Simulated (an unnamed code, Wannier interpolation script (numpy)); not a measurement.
## HfN: Hall response under strain

Aim: follow the Hall conductivities of HfN as the cell is strained.

Main program and level: unnamed code; PBE, plane waves, spinors with spin–orbit coupling; Wannier interpolation.

The database entry behind the starting cell differs from later determinations by our own check (about 0.3 % short), so it need not match the best structure at ambient conditions.

## 1. Starting point

Symmetry: Fm-3m, No. 225, cubic system. The conventional cell has a = 4.512 Å, b = 4.512 Å, c = 4.512 Å, α = 90.00°, β = 90.00°, γ = 90.00°. Nearest to Hf lie 6 N at 2.26 Å. N has 6 Hf at 2.26 Å nearest. Farther neighbours and most contacts between anions are not listed.

The cell is taken from the Crystallography Open Database. 

## 2. SCF on spinors, the unnamed code

Without spin–orbit coupling the spin Hall conductivity of a non-magnetic crystal vanishes, so the run uses two-component states. It also sets the energy scale for the windows of the Wannier step. A path through the zone is solved too, as a test for the model.

File input.yaml:

```yaml
crystal:
  lattice:
    - [0.0, 2.256, 2.256]
    - [2.256, 0.0, 2.256]
    - [2.256, 2.256, 0.0]
  atoms:
    - { symbol: Hf, position: [0.0, 0.0, 0.0] }
    - { symbol: "N", position: [0.5, 0.5, 0.5] }
kpoints:
  mp_grid: { grid: [8, 8, 8] }
  band_path:
    path:
      - [0.0, 0.0, 0.0]
      - [0.5, 0.0, 0.5]
      - [0.625, 0.25, 0.625]
      - [0.375, 0.375, 0.75]
      - [0.0, 0.0, 0.0]
      - [0.5, 0.5, 0.5]
    npoints: 15
scf:
  occupations: { method: fermi_dirac, width: 0.05 }
  n_extra_bands: 13
  max_iter: 120
hamiltonian:
  xc: pbe
magnetization:
  noncollinear: true
  spin_orbit: true
output:
  write_bands: true
  eigenvalues: true
checkpoint:
  write: ck
```

Run with:

```
> dft run input.yaml --threads 2 --pin off --max-ram 5120MiB --backend cpu --events-out ev --progress --plain --runs-dir out
```

Numbers of over 12 decimals in the logs are rounded to 6 here.

Output:

```text
scf.n_extra_bands = 13 over 31 filled bands (N_el = 31.0): the run solves 44 bands
Engine: dft, aarch64-unknown-linux-gnu
Pseudopotentials: kind: paw_fr
Pseudopotential: Hf, paw_fr, valence charge 26, recommended cutoff 420 eV (normal), Hf.paw#standard-fr
Pseudopotential: N, paw_fr, valence charge 5, recommended cutoff 420 eV (normal), N.paw#standard-fr
Functional definition: PBE
[...]
k-point 0: bands = [... 27 lower, 21.1058, 21.1058, 21.1058, 23.5169, 23.5169, 23.5169, 23.5169, 23.8174, ... 9 higher]
  k-point 1: bands = [... 27 lower, 20.2248, 20.2588, 20.2588, 23.8825, 23.8825, 24.0563, 24.0563, 24.2574, ... 9 higher]
  k-point 2: bands = [... 27 lower, 18.9655, 18.9876, 18.9876, 24.5492, 24.5492, 25.2819, 25.2819, 25.4107, ... 9 higher]
  k-point 28: bands = [... 27 lower, 18.1808, 18.7781, 18.7781, 25.0650, 25.0650, 25.1923, 25.1923, 29.2664, ... 9 higher]
[key lines of the parts left out:]
SCF converged after 8 iterations
Magnetization: |M| = 0.0000 μB,  M = (+0.0000, +0.0000, +0.0000) μB
Free energy (F): -16127.286727 eV
Fermi energy:    23.985953 eV
```

Run time: 7.4 s. Hardware: 2 threads of Arm Neoverse V1, shared host; peak memory 0.42 GiB.

Numbers from this step:

- Fermi energy: 23.99 eV

The run, held to time reversal, converged; its Fermi energy lies at 23.99 eV on this program's zero.

## 3. The Wannier set

Hall sums need up to millions of k-points, far too many to solve directly. Wannier functions carry the Hamiltonian from a coarse mesh to any point. States in the frozen window are kept exactly on the mesh, and the wide outer window gives the s and p orbitals states to project on.

Trial orbitals: Hf 6s, Hf 5d and N 2p (18 spinor functions). The windows are counted from the Fermi energy of the run before: outer to 15.6 eV above it, frozen to 1.7 eV.

input.yaml, the sections that differ from step 2:

```yaml
kpoints:
  mp_grid: { grid: [8, 8, 8] }
checkpoint:
  read: ck
output:
  wannier:
    kmesh: [5, 5, 5]
    projections:
      - { species: Hf, l: s, shell: 6 }
      - { species: Hf, l: d, shell: 5 }
      - { species: "N", l: p, shell: 2 }
    seedname: w
    disentanglement: { window: [14.91, 39.58], frozen_window: [14.91, 25.65] }
# crystal, scf, hamiltonian, magnetization: as in step 2
```

Output:

```text
[...]
Crystal: 2 atoms, lattice volume = 22.964 Å³
Basis set: ecut = 420 eV, 459 PW (Γ)
Bands: 44, of which v1, the nominal top of the filled ones, is band 31 counted from 1 (30 counted from 0)
Symmetry: 48 space group operations + 48 with time reversal
[...]
k-points: 29 of 512
Projection manifold: j_resolved (fully-relativistic pseudo-atomic orbitals)
[...]
k-point 0: bands = [... 27 lower, 21.1058, 21.1058, 21.1058, 23.5168, 23.5168, 23.5168, 23.5168, 23.8174, ... 9 higher]
  k-point 1: bands = [... 27 lower, 20.2248, 20.2588, 20.2588, 23.8825, 23.8825, 24.0563, 24.0563, 24.2573, ... 9 higher]
  k-point 2: bands = [... 27 lower, 18.9655, 18.9876, 18.9876, 24.5491, 24.5491, 25.2819, 25.2819, 25.4106, ... 9 higher]
  k-point 28: bands = [... 27 lower, 18.1808, 18.7781, 18.7781, 25.0650, 25.0650, 25.1923, 25.1923, 29.2664, ... 9 higher]
[key lines of the parts left out:]
SCF converged after 2 iterations
Magnetization: |M| = 0.0000 μB,  M = (+0.0000, +0.0000, +0.0000) μB
Free energy (F): -16127.286727 eV
Fermi energy:    23.985941 eV
```

The job ended after 7.8 s (2 threads; peak memory 0.52 GiB).

The run wrote the overlaps, projections and energies for the next step.

## 4. Sums over the zone

The spin Berry curvature peaks sharply where spin–orbit coupling splits states near the Fermi energy, so the sum is repeated on finer meshes, and a temperature smooths the occupation step.

A script picks the subspace from the projections, lowers the spread by a short descent, and takes spin and orbital operators from the orthonormalised projections. Pairs of states closer than 0.02 eV are damped in the spin and orbital sums (the key broadening serves the optics alone). Meshes are rounded to multiples of the Wannier mesh, and the results are averaged over the point group, which imposes its zeros and equalities. The tops of the windows are set anew from the energies on the Wannier mesh. 

File berry.in:

```
seed = w
model = projections
fermi_energy = 23.98595
temperature = 300
threads = 2
electrons = 7
meshes = 40 40 40  80 80 80  120 120 120
reduce_mesh = true
outer_window = 14.91 38.11
frozen_window = 14.91 25.90
subspace_iterations = 15
spread_steps = 150
start = atomic
broadening = 0.2
bands_file = bands.tsv
path = 0 0 0  0.5 0 0.5  0.625 0.25 0.625  0.375 0.375 0.75  0 0 0  0.5 0.5 0.5
check_window = 1.5
```

Run with:

```
> python berry.py berry.in
```

Output:

```text
Wannier interpolation of Berry-phase quantities

 bands 48, functions 18, k-points 125 (5 5 5), neighbours 8
 states in the outer window: 20 to 22; frozen: 6 to 14
 subspace: Omega_I = 24.6145 A^2 after 15 iterations; least singular value of the projections 2.78e-01; spread descent 23 steps; share on the trial orbitals 0.9959
 total spread 26.0502 A^2
   n      centre (A)                     spread (A^2)
   1    0.0000    0.0000    0.0000     2.6796
   2    0.0000    0.0000    0.0000     2.6796
   3    0.0000    0.0000    0.0000     1.3475
   4    0.0000    0.0000    0.0000     1.3475
   5    0.0000    0.0000    0.0000     1.6639
   6    0.0000    0.0000    0.0000     1.6639
[...]
sums are averaged over 96 operations of the point group (48 with time reversal)
 Fermi level of the model for 7 electrons at 300 K: 24.0016 eV (+16 meV from the typed one)

 bands on the path within 1.5 eV of the Fermi level: miss against the run's own, r.m.s. 88.6 meV, largest 590 meV (338 levels)
 model ready after 6 s

 anomalous Hall conductivity at the Fermi level (S/cm)
   mesh            T = 0: yz          zx          xy    |  T: yz          zx          xy       seconds   points summed
   40   40   40          0.0         0.0         0.0  |         0.0         0.0         0.0      17.8     64000
   80   80   80          0.0         0.0         0.0  |         0.0         0.0         0.0       5.2     18125
  120  120  120          0.0         0.0         0.0  |         0.0         0.0         0.0      14.4     51625
 mesh 40 40 40: spin Hall z:xy x:yz y:zx    -166.0    -166.0    -166.0; orbital     531.7     531.7     531.7; Nernst   0.000   0.000   0.000
 mesh 80 80 80: spin Hall z:xy x:yz y:zx    -172.2    -172.2    -172.2; orbital     534.4     534.4     534.4; Nernst   0.000   0.000   0.000
 mesh 120 120 120: spin Hall z:xy x:yz y:zx    -168.7    -168.7    -168.7; orbital     532.3     532.3     532.3; Nernst   0.000   0.000   0.000
 largest part removed by the averaging on the shifted mesh 40 40 40 (noise of model and mesh): ahc 0, shc 9, ohc 3

 at the Fermi level, T = 300 K: states below 7.000, density of states 0.579 /eV a cell
[...]
plasma energies xx yy zz (eV):    9.339    9.339    9.339
[...]
spin Hall conductivity ((hbar/e) S/cm); rows current, columns field
   x         0.0        0.0        0.0
             0.0        0.0     -168.7
             0.0      168.7        0.0
   y         0.0        0.0      168.7
             0.0        0.0        0.0
          -168.7        0.0        0.0
   z         0.0     -168.7        0.0
           168.7        0.0        0.0
             0.0        0.0        0.0
 orbital (atom-centred) Hall conductivity ((hbar/e) S/cm); rows current, columns field
   x         0.0        0.0        0.0
             0.0        0.0      532.3
             0.0     -532.3        0.0
   y         0.0        0.0     -532.3
             0.0        0.0        0.0
           532.3        0.0        0.0
   z         0.0      532.3        0.0
          -532.3        0.0        0.0
             0.0        0.0        0.0
[...]
done after 43 s
```

The job ended after 43 s (2 threads; peak memory 0.24 GiB; 83 s of CPU time).

The model misses the run's bands near the Fermi energy by more than 50 meV r.m.s. or 400 meV, so its sums are not taken as properties.

Read from the output:

- least singular value of the projections: 0.2783
- miss along the path near the Fermi energy, r.m.s.: 0.08859 eV
- miss along the path near the Fermi energy, largest: 0.5897 eV

## 5. The state with spin–orbit coupling, the unnamed code

The cell is changed (volume strain +0.030, counted from the unstrained cell), and the chain is run anew.

The cell differs from the one that the last finished run ended in (a 3.190 → 3.222 Å, b 3.190 → 3.222 Å, c 3.190 → 3.222 Å).

input.yaml, the sections that differ from step 3:

```yaml
crystal:
  lattice:
    - [0.0, 2.27833809, 2.27833809]
    - [2.27833809, 0.0, 2.27833809]
    - [2.27833809, 2.27833809, 0.0]
  atoms:
    - { symbol: Hf, position: [0.0, 0.0, 0.0] }
    - { symbol: "N", position: [0.5, 0.5, 0.5] }
kpoints:
  mp_grid: { grid: [8, 8, 8] }
  band_path:
    path:
      - [0.0, 0.0, 0.0]
      - [0.5, 0.0, 0.5]
      - [0.625, 0.25, 0.625]
      - [0.375, 0.375, 0.75]
      - [0.0, 0.0, 0.0]
      - [0.5, 0.5, 0.5]
    npoints: 15
output:
  write_bands: true
  eigenvalues: true
checkpoint:
  write: ck
# scf, hamiltonian, magnetization: as in step 3
```

Run with:

```
> dft run input.yaml --threads 2 --pin off --max-ram 5120MiB --backend cpu --events-out ev --progress --plain --runs-dir out
```

Output:

```text
[...]
Crystal: 2 atoms, lattice volume = 23.653 Å³
Basis set: ecut = 420 eV, 459 PW (Γ)
Bands: 44, of which v1, the nominal top of the filled ones, is band 31 counted from 1 (30 counted from 0)
[... 1 set-up line left out ...]
[...]
k-points: 29 of 512
Projection manifold: j_resolved (fully-relativistic pseudo-atomic orbitals)
[...]
k-point 0: bands = [... 27 lower, 20.4152, 20.4152, 20.4152, 22.8209, 22.8209, 22.8209, 22.8209, 23.1218, ... 9 higher]
  k-point 1: bands = [... 27 lower, 19.5696, 19.6032, 19.6032, 23.1628, 23.1628, 23.3417, 23.3417, 23.5426, ... 9 higher]
  k-point 2: bands = [... 27 lower, 18.3575, 18.3791, 18.3791, 23.7972, 23.7972, 24.5235, 24.5235, 24.6536, ... 9 higher]
  k-point 28: bands = [... 27 lower, 17.5318, 18.0974, 18.0974, 24.3106, 24.3106, 24.4399, 24.4399, 28.3002, ... 9 higher]
[key lines of the parts left out:]
SCF converged after 8 iterations
Magnetization: |M| = 0.0000 μB,  M = (+0.0000, +0.0000, +0.0000) μB
Free energy (F): -16127.296453 eV
Fermi energy:    23.268143 eV
```

Wall time 7.4 s (2 threads); peak memory 0.43 GiB.

This step gave:

- Fermi energy: 23.27 eV

The run, held to time reversal, converged; its Fermi energy lies at 23.27 eV on this program's zero.

## 6. The Wannier set

The Wannier step is made anew for this run.

Trial orbitals: Hf 6s, Hf 5d and N 2p (18 spinor functions). The windows are counted from the Fermi energy of the run before: outer to 15.2 eV above it, frozen to 1.6 eV.

input.yaml, the sections that differ from step 5:

```yaml
kpoints:
  mp_grid: { grid: [8, 8, 8] }
checkpoint:
  read: ck
output:
  wannier:
    kmesh: [5, 5, 5]
    projections:
      - { species: Hf, l: s, shell: 6 }
      - { species: Hf, l: d, shell: 5 }
      - { species: "N", l: p, shell: 2 }
    seedname: w
    disentanglement: { window: [14.37, 38.46], frozen_window: [14.37, 24.87] }
# crystal, scf, hamiltonian, magnetization: as in step 5
```

Output:

```text
[...]
Crystal: 2 atoms, lattice volume = 23.653 Å³
Basis set: ecut = 420 eV, 459 PW (Γ)
Bands: 44, of which v1, the nominal top of the filled ones, is band 31 counted from 1 (30 counted from 0)
[... 1 set-up line left out ...]
[...]
k-points: 29 of 512
Projection manifold: j_resolved (fully-relativistic pseudo-atomic orbitals)
[...]
k-point 0: bands = [... 27 lower, 20.4152, 20.4152, 20.4152, 22.8209, 22.8209, 22.8209, 22.8209, 23.1218, ... 9 higher]
  k-point 1: bands = [... 27 lower, 19.5697, 19.6032, 19.6032, 23.1628, 23.1628, 23.3417, 23.3417, 23.5426, ... 9 higher]
  k-point 2: bands = [... 27 lower, 18.3575, 18.3791, 18.3791, 23.7972, 23.7972, 24.5235, 24.5235, 24.6536, ... 9 higher]
  k-point 28: bands = [... 27 lower, 17.5318, 18.0974, 18.0974, 24.3106, 24.3106, 24.4399, 24.4399, 28.3002, ... 9 higher]
[key lines of the parts left out:]
SCF converged after 2 iterations
Magnetization: |M| = 0.0000 μB,  M = (+0.0000, +0.0000, +0.0000) μB
Free energy (F): -16127.296453 eV
Fermi energy:    23.268145 eV
```

Elapsed: 7.9 s, on 2 threads; peak memory 0.53 GiB; 14 s of CPU time.

The run wrote the overlaps, projections and energies for the next step.

## 7. Interpolation on dense meshes

The script again builds its own model from the overlaps and sums it.

File berry.in:

```
seed = w
model = projections
fermi_energy = 23.26814
temperature = 300
threads = 2
electrons = 7
meshes = 35 35 35  80 80 80  120 120 120
reduce_mesh = true
outer_window = 14.37 37.10
frozen_window = 14.37 25.12
subspace_iterations = 15
spread_steps = 150
start = atomic
broadening = 0.2
bands_file = bands.tsv
path = 0 0 0  0.5 0 0.5  0.625 0.25 0.625  0.375 0.375 0.75  0 0 0  0.5 0.5 0.5
check_window = 1.5
```

Run with:

```
> python berry.py berry.in
```

Output:

```text
Wannier interpolation of Berry-phase quantities

 bands 48, functions 18, k-points 125 (5 5 5), neighbours 8
 states in the outer window: 20 to 22; frozen: 6 to 14
 subspace: Omega_I = 24.7853 A^2 after 15 iterations; least singular value of the projections 2.88e-01; spread descent 23 steps; share on the trial orbitals 0.9959
 total spread 26.2262 A^2
   n      centre (A)                     spread (A^2)
   1    0.0000    0.0000    0.0000     2.6951
   2    0.0000    0.0000    0.0000     2.6951
   3    0.0000    0.0000    0.0000     1.3542
   4    0.0000    0.0000    0.0000     1.3542
   5    0.0000    0.0000    0.0000     1.6773
   6    0.0000    0.0000    0.0000     1.6773
[...]
sums are averaged over 96 operations of the point group (48 with time reversal)
 Fermi level of the model for 7 electrons at 300 K: 23.2852 eV (+17 meV from the typed one)

 bands on the path within 1.5 eV of the Fermi level: miss against the run's own, r.m.s. 85.9 meV, largest 574 meV (340 levels)
 model ready after 6 s

 anomalous Hall conductivity at the Fermi level (S/cm)
   mesh            T = 0: yz          zx          xy    |  T: yz          zx          xy       seconds   points summed
   35   35   35          0.0         0.0         0.0  |         0.0         0.0         0.0      12.0     42875
   80   80   80          0.0         0.0         0.0  |         0.0         0.0         0.0       5.2     18125
  120  120  120          0.0         0.0         0.0  |         0.0         0.0         0.0      14.5     51625
 mesh 35 35 35: spin Hall z:xy x:yz y:zx    -168.7    -168.7    -168.7; orbital     460.6     460.6     460.6; Nernst   0.000   0.000   0.000
 mesh 80 80 80: spin Hall z:xy x:yz y:zx    -173.0    -173.0    -173.0; orbital     463.0     463.0     463.0; Nernst   0.000   0.000   0.000
 mesh 120 120 120: spin Hall z:xy x:yz y:zx    -170.4    -170.4    -170.4; orbital     462.0     462.0     462.0; Nernst   0.000   0.000   0.000
 largest part removed by the averaging on the shifted mesh 35 35 35 (noise of model and mesh): ahc 0, shc 7, ohc 13

 at the Fermi level, T = 300 K: states below 7.000, density of states 0.599 /eV a cell
[...]
plasma energies xx yy zz (eV):    9.131    9.131    9.131
[...]
spin Hall conductivity ((hbar/e) S/cm); rows current, columns field
   x         0.0        0.0        0.0
             0.0        0.0     -170.4
             0.0      170.4        0.0
   y         0.0        0.0      170.4
             0.0        0.0        0.0
          -170.4        0.0        0.0
   z         0.0     -170.4        0.0
           170.4        0.0        0.0
             0.0        0.0        0.0
 orbital (atom-centred) Hall conductivity ((hbar/e) S/cm); rows current, columns field
   x         0.0        0.0        0.0
             0.0        0.0      462.0
             0.0     -462.0        0.0
   y         0.0        0.0     -462.0
             0.0        0.0        0.0
           462.0        0.0        0.0
   z         0.0      462.0        0.0
          -462.0        0.0        0.0
             0.0        0.0        0.0
[...]
done after 37 s
```

Wall time 38 s (2 threads); peak memory 0.24 GiB.

The model misses the run's bands near the Fermi energy by more than 50 meV r.m.s. or 400 meV, so its sums are not taken as properties.

Numbers from this step:

| Item | Value |
| --- | --- |
| least singular value of the projections | 0.2882 |
| miss along the path near the Fermi energy, r.m.s. | 0.08589 eV |
| miss along the path near the Fermi energy, largest | 0.5744 eV |

## 8. What came out

```yaml
comparison: none obtained
```

**Reading.** Fewer than two runs gave values that stand (unstrained: the model missed its limits and volume strain +0.030: the model missed its limits), so the series gives no comparison.

[Logs and program files are shortened in this print: banners, set-up blocks, solver, clock and traceback lines can be left out without a mark of their own.]

[Logs are printed without paths, hosts, clocks, repeated set-up lines and the standing remarks that a program may print on its own settings, such as how far it seeks lower states.]

[Hosts, paths, dates, database ids (printed as entryN), source tags and the programs' standing remarks are cut or masked in the printed files.]

[Where a cell is said to come from a database of computed structures, the database is the Materials Project.]

[Lattice constants of own cells that a recipe calls measured were typed without a cited source.]
